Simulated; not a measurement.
# Sn_Zn in ZnS (F-43m), charge −1, part 2 of 2

Wanted: the geometry of Sn_Zn at charge −1 in ZnS (F-43m), and the states that it brings. We take a cell of 54 host atoms with 1 Zn taken out and 1 Sn put in.

Plane-wave PAW DFT, r2SCAN; relaxation and single points of a defect supercell at fixed charge in a uniform background.

So far: Set-up; Geometry, r2SCAN.

## (3) Levels and charges at this geometry

Level of this step: plane-wave PAW DFT, r2SCAN; single point of a charged defect supercell on the structure relaxed with r2SCAN; PAW set soft_1.

Defect states can disperse in a cell of this size, so the energy is taken again at a 2×2×2 shifted mesh, on the relaxed structure. This run also reports how far each state near the gap is spread, and the spin density at the nuclei.

The sampling is now a 2×2×2 shifted mesh.

The input, qm1_M1.point/input.yaml:

```yaml
crystal:
  checkpoint: "../qm1_M1.relax.run"
  host: checkpoint
total_charge: -1
basis:
  ecutwfc: 500
  xc_grid: 2
hamiltonian:
  xc: r2scan
  pseudopotentials: { kind: paw, paw: { folder: soft_1 } }
kpoints:
  mp_grid: { grid: [2, 2, 2], shift: [0.5, 0.5, 0.5] }
magnetization:
  spin_polarized: true
  initial_magnetization: 1
  spin_locking: { lock_magnetization: hard }
scf:
  occupations: { method: fermi_dirac, width: 0.01 }
  max_iter: 100
output:
  forces: true
  eigenvalues: true
  charged_corrections:
    epsilon: 6.09
    static_epsilon: 9.21
    defect_position: [0.666667, 0.333333, 0.666667]
  eigenstates: { localisation: true }
  populations: true
  efg: {}
checkpoint:
  read: "../qm1_M1.relax.run"
  write: "../qm1_M1.point.run"
  compress: false
  write_wavefunctions: false
  write_every: 100000
```

Started as:

```console
> dft run input.yaml --threads 4 --pin off --max-ram 15073MiB --backend cpu --events-out ev --progress --plain --runs-dir out
```

Numbers of over 12 decimals in the logs are rounded to 6 here.

The log of the run:

```text
[...]
crystal.checkpoint: the structure is that of <dir>, a `relax` run, at its step 15: its result, under r2scan at a charge of -1 e; 54 atoms read, 0 with a starting moment; crystal.structure_sha256 for this input is
Sn: output.efg is read without spin–orbit coupling, which moves field gradients at and beside such atoms by some per cent and up to a factor of two; PAW files take it under magnetization.noncollinear and magnetization.spin_orbit
[...]
Crystal: 54 atoms, lattice volume = 1057.178 Å³
Basis set: ecut = 500 eV, 26813 PW (Γ), exchange–correlation on 180×180×180 points (8 copies of the dense FFT grid, shifted against one another)
Bands: 299, of which v1, the nominal top of the filled ones, is band 245 counted from 1 (244 counted from 0)
Symmetry: 1 space group operations
[...]
k-points: 4 of 8 (time reversal used)
[...]
Stability of the state it starts from, as read at its close in the collinear treatment: not read, because the mixer in use, unlike msr1, does not test its closes by its own steps (another_mixer); its run was given moments
Starting moments: Σ|m| = 1 μB on 54 of 54 sites; this step starts from the density that it was given
[...]
SCF iter  12: F=-117004.429795 eV  HF=-117004.429795 eV  |F-HF|=6.56e-9  |Δ(HF+E_count)|=   7.10e-9  Δρ=6.20e-7 (↑6.20e-7 ↓5.92e-7)  dr2=1.52e-8  dr2_τ=1.07e-10  dr2_m=2.68e-10  M=1.000 μB ∫|m|=1.109 μB  ethr=8.27e-12  ⟨swp⟩=3.1  Hψ=6313  notcnv=0
SCF 1 converged in 12 iterations: F = -117004.429795 eV  dr2 = 1.52e-8
[...]
this state was not tested for a lower state beside it, because the mixer in use, unlike msr1, does not test its closes by its own steps (another_mixer; see scf.mixing.algorithm and scf.lower_state_search)
SCF converged after 12 iterations
Magnetization: 1.0000 μB (245.0000 up, 244.0000 down)
Absolute magnetization: 1.1213 μB (∫|ρ↑−ρ↓|, with the PAW one-centre terms)
[...]
Per-site moments (μB) at R_I (Å): [(0.00201842, 0.958307), (-0.000512254, 0.950497), (0.000128568, 0.961967), [... 51 left out ...]
Free energy (F): -117004.429795 eV
[...]
Internal energy: -117004.429795 eV  (E = F + TS)
E sigma→0 (E₀):  -117004.429795 eV
Entropy (-TS):   -0.000000 eV (-0.000 meV/atom)
Fermi energy:    8.785874 (↑ 8.831826, ↓ 8.118341) eV
[...]
--- Forces (eV/Å), atoms counted from 1 ---
  atom   1  Zn     0.02219949     0.00547250     0.02215042
  atom   2  S      0.01500480    -0.04827893     0.01523923
  [... 8 atoms left out ...]
  atom  11  Zn     0.02365318    -0.00582022    -0.00593002
  [... 10 atoms left out ...]
  atom  22  S     -0.11623859    -0.11649436    -0.11681766
  [... 1 atom left out ...]
  atom  24  S      0.01578094     0.01551789    -0.10909715
  [... 3 atoms left out ...]
  atom  28  S      0.01538221    -0.10761872     0.01457152
  atom  29  Zn     0.00525647     0.04401902     0.04397133
  [... 10 atoms left out ...]
  atom  40  S     -0.10571981     0.01487164     0.01460431
  atom  41  Zn     0.04372562     0.00541513     0.04390893
  [... 1 atom left out ...]
  atom  43  Zn    -0.00623471    -0.00611346     0.02413116
  [... 1 atom left out ...]
  atom  45  Zn     0.04355112     0.04394378     0.00557792
  [... 1 atom left out ...]
  atom  47  Sn     0.03656733     0.03838669     0.03958348
  [... 7 atoms left out ...]
  max |Σ_I F_I| component: 1.16e-3 eV/Å
--- PAW observables at the nuclei: V_zz in 10²¹ V/m², potentials from the cell's mean, atoms counted from 1 ---
  [... 20 lines on atoms farther from the defect left out ...]
  atom  11  Zn V_zz =    -1.291825   η = 0.5681   by run symmetry: allowed
            electrostatic potential = -3942.654294 V   contact ρ = 169877.937849 e/Å³   contact ρ_s (e/Å³): all electrons +0.275058, valence +0.271855
  [... 20 lines on atoms farther from the defect left out ...]
  atom  22  S  V_zz =    -4.042552   η = 0.0003   by run symmetry: allowed
[...]
atom  24  S  V_zz =    -6.298173   η = 0.0012   by run symmetry: allowed
[...]
atom  28  S  V_zz =    -6.311648   η = 0.0008   by run symmetry: allowed
[...]
atom  29  Zn V_zz =    -2.900414   η = 0.6407   by run symmetry: allowed
[...]
atom  40  S  V_zz =    -6.319555   η = 0.0006   by run symmetry: allowed
[...]
atom  41  Zn V_zz =    -2.901171   η = 0.6396   by run symmetry: allowed
[...]
atom  43  Zn V_zz =    -1.286641   η = 0.5802   by run symmetry: allowed
[...]
atom  45  Zn V_zz =    -2.901165   η = 0.6388   by run symmetry: allowed
[...]
atom  47  Sn V_zz =   -30.452888   η = 0.0003   by run symmetry: allowed
[...]
--- Charged-cell corrections in eV (Makov–Payne, q = -1.000 e, ε = 6.090 of the electrons, 9.210 with the ions) ---
[...]
E_corr1          = +0.335193  (monopole, q²α_M/2εL)
  F Makov-Payne    = n/a  (the rows are of the electrons' constant alone; dft place-levels tells what screens the charge)
[...]
--- Band table (eV; the first three rows and the last of 8) ---
[...]
[... further k-points left out ...]
--- Löwdin populations: 54 sites ---
  site symbol       q [e]    m [muB]
     0     Zn     10.6788     0.0027
     1      S      7.1354    -0.0006
  [... 8 atoms left out ...]
    10     Zn     10.6687     0.0048
  [... 10 atoms left out ...]
    21      S      7.0412     0.0701
  [... 1 atom left out ...]
    23      S      6.9862     0.0240
  [... 3 atoms left out ...]
    27      S      6.9864     0.0241
    28     Zn     10.6816     0.0030
  [... 10 atoms left out ...]
    39      S      6.9866     0.0241
    40     Zn     10.6816     0.0030
  [... 1 atom left out ...]
    42     Zn     10.6687     0.0047
  [... 1 atom left out ...]
    44     Zn     10.6816     0.0030
  [... 1 atom left out ...]
    46     Sn     14.0434     0.5961
  [... 7 atoms left out ...]
  spilling = 0.010710 (of n_electrons = 489.000000)
```

The job ended after 8.5 min (4 threads of Arm Neoverse V1, shared host; peak memory 8.2 GiB; 32 min of CPU time).

Under r2SCAN at a 2×2×2 shifted mesh the largest force component on this structure is 0.12 eV/Å, so it isn't at rest in these settings.

From eigenstates.tsv, first k-point; energies on the run's zero. The participation number counts the atoms that a state is spread over, of 54; bands count from 0.

```csv
spin,band,energy (eV),occupation,participation,largest share on,share
down,238,5.280,1.00,39.1,S32,0.05
down,239,5.280,1.00,39.0,S16,0.05
down,240,5.286,1.00,14.9,S22,0.21
down,241,5.689,1.00,38.3,S32,0.05
down,242,5.690,1.00,38.3,S16,0.05
down,243,6.912,1.00,6.2,Sn47,0.28
down,244,8.897,0.00,51.2,Sn47,0.03
down,245,9.362,0.00,14.5,Sn47,0.23
down,246,9.639,0.00,45.8,Zn7,0.03
down,247,9.832,0.00,41.3,Zn13,0.05
down,248,9.854,0.00,45.7,Sn47,0.05
up,239,5.266,1.00,39.8,S32,0.05
up,240,5.266,1.00,39.8,S16,0.05
up,241,5.678,1.00,38.9,S32,0.05
up,242,5.678,1.00,38.8,S16,0.05
up,243,6.708,1.00,6.6,Sn47,0.25
up,244,8.571,1.00,7.9,Sn47,0.32
up,245,8.989,0.00,46.5,Sn47,0.06
up,246,9.610,0.00,45.8,Zn3,0.03
up,247,9.793,0.00,40.8,Zn21,0.06
up,248,9.801,0.00,30.6,Sn47,0.12
up,249,9.801,0.00,30.6,Sn47,0.12
```

Under r2SCAN at the first k-point of a 2×2×2 shifted mesh, the highest filled state is spin up, spread over 8 of 54 atoms, and the lowest empty one, 0.33 eV above it, is spin down, spread over 51 of 54 atoms.

Löwdin populations of the atoms near the centre, and their excess over far atoms of the same element, which can also hold differences between inequivalent host sites (the log counts sites from 0):

```csv
atom,distance from the centre (Å),electrons,excess
Sn47,0.85,14.043,-
S22,2.21,7.041,-0.098
S24,2.77,6.986,-0.153
S40,2.78,6.987,-0.153
S28,2.78,6.986,-0.153
Zn41,3.73,10.682,0.002
Zn29,3.74,10.682,0.002
Zn45,3.74,10.682,0.002
```

The largest moments in the atoms' spheres: Sn47 0.17, S22 0.05, S40 0.02, S28 0.02, S24 0.02, S46 0.02 μB.

Contact couplings A = (2/3) μ0 ge μB gN μN ρs / (2S h), for each element's most abundant magnetic isotope:

```csv
atom,isotope,distance from the centre (Å),contact spin density (e/Å³),A (MHz)
Sn47,119Sn,0.85,5.24,-1302.2
S22,33S,2.21,2.43,123.9
S46,33S,4.46,0.809,41.2
S42,33S,4.45,0.806,41.0
S30,33S,4.46,0.806,41.0
Zn17,67Zn,6.56,0.308,12.8
Zn7,67Zn,6.56,0.307,12.7
Zn49,67Zn,6.56,0.307,12.7
Zn11,67Zn,3.83,0.275,11.4
Zn53,67Zn,3.83,0.274,11.4
```

From the caveats of place-levels on the r2SCAN run of this state at a 2×2×2 shifted mesh, each cut to its opening words:

- charge −1 (1 μB): a band-filling correction moves a carrier to the host's band edge, which changes its energy by -0.382 eV
- charge −1 (1 μB): its alignment with the host at atomic sites is doubtful: the mean over the far sites moves by +0.1682 eV from their farther parts to their nearer, more than [...]
- charge −1 (1 μB): flagged: stability check not made

## (4) Summary of results

* charge: −1
* total moment: 1.00 μB, locked in the input
* energy gained in the first finished relaxation of this state as set up: 3.18 eV, from the randomly displaced start
* largest displacement from the ideal sites: 0.85 Å
* neighbours of Sn47: S 2.65, S 2.65, S 2.65, S 3.06, Zn 3.17, Zn 3.17, Zn 3.17 Å
* move of Sn47 off its site: 0.85 Å
* highest filled state at the first k-point: spin up, spread over 8 of 54 atoms
* lowest empty state at the first k-point: 0.33 eV above it, spin down, spread over 51 of 54 atoms

In words: At charge −1 the cell relaxes by 3.18 eV from its start (a figure that depends in part on that start) in its first finished relaxation; after the last one (r2SCAN) atoms stand up to 0.85 Å from the ideal sites; at the first k-point the highest filled state is spread over 8 of 54 atoms and the lowest empty one lies 0.33 eV above it. place-levels (r2SCAN) holds charge −1 at 1 μB, and puts (0/−1) at 2.87 eV (with band filling) above the valence top, with a gap of 2.70 eV. The energy fell by 3.179 eV from the randomly displaced start; against the sites as typed, Sn47 ends farthest off, by 0.85 Å, once the mean shift is taken out. Sn47 ends 0.85 Å from where it was put, so the defect's name tells the start alone. Against a neutral run at the same places, place-levels reads the difference in charge as narrow (0.82 Å where it is widest against the cell, wide from 1.62 Å); the carrier so read can be that of either run. Under r2SCAN at a 2×2×2 shifted mesh, the place-levels run that reads this state adds a band-filling term of -0.38 eV, which it does where it finds carriers beyond a band edge of the host. Keep in mind: r2SCAN makes the gap too small and tends to spread out bound carriers; spin–orbit coupling, which can matter with heavy atoms, is left out; force components of up to 0.12 eV/Å remain in a run at the final settings.

[Logs are printed without paths, hosts, clocks, repeated set-up lines and the standing remarks that a program may print on its own settings, such as how far it seeks lower states.]

[Hosts, paths, dates, database ids (printed as entryN), source tags and the programs' standing remarks are cut or masked in the printed files.]

[A defect's name tells the site on which it was built; relaxed atoms can leave that site.]

[For some hosts the program warned that the k-mesh of the response run may be too coarse for force constants and the static dielectric constant; such warnings are not shown here.]
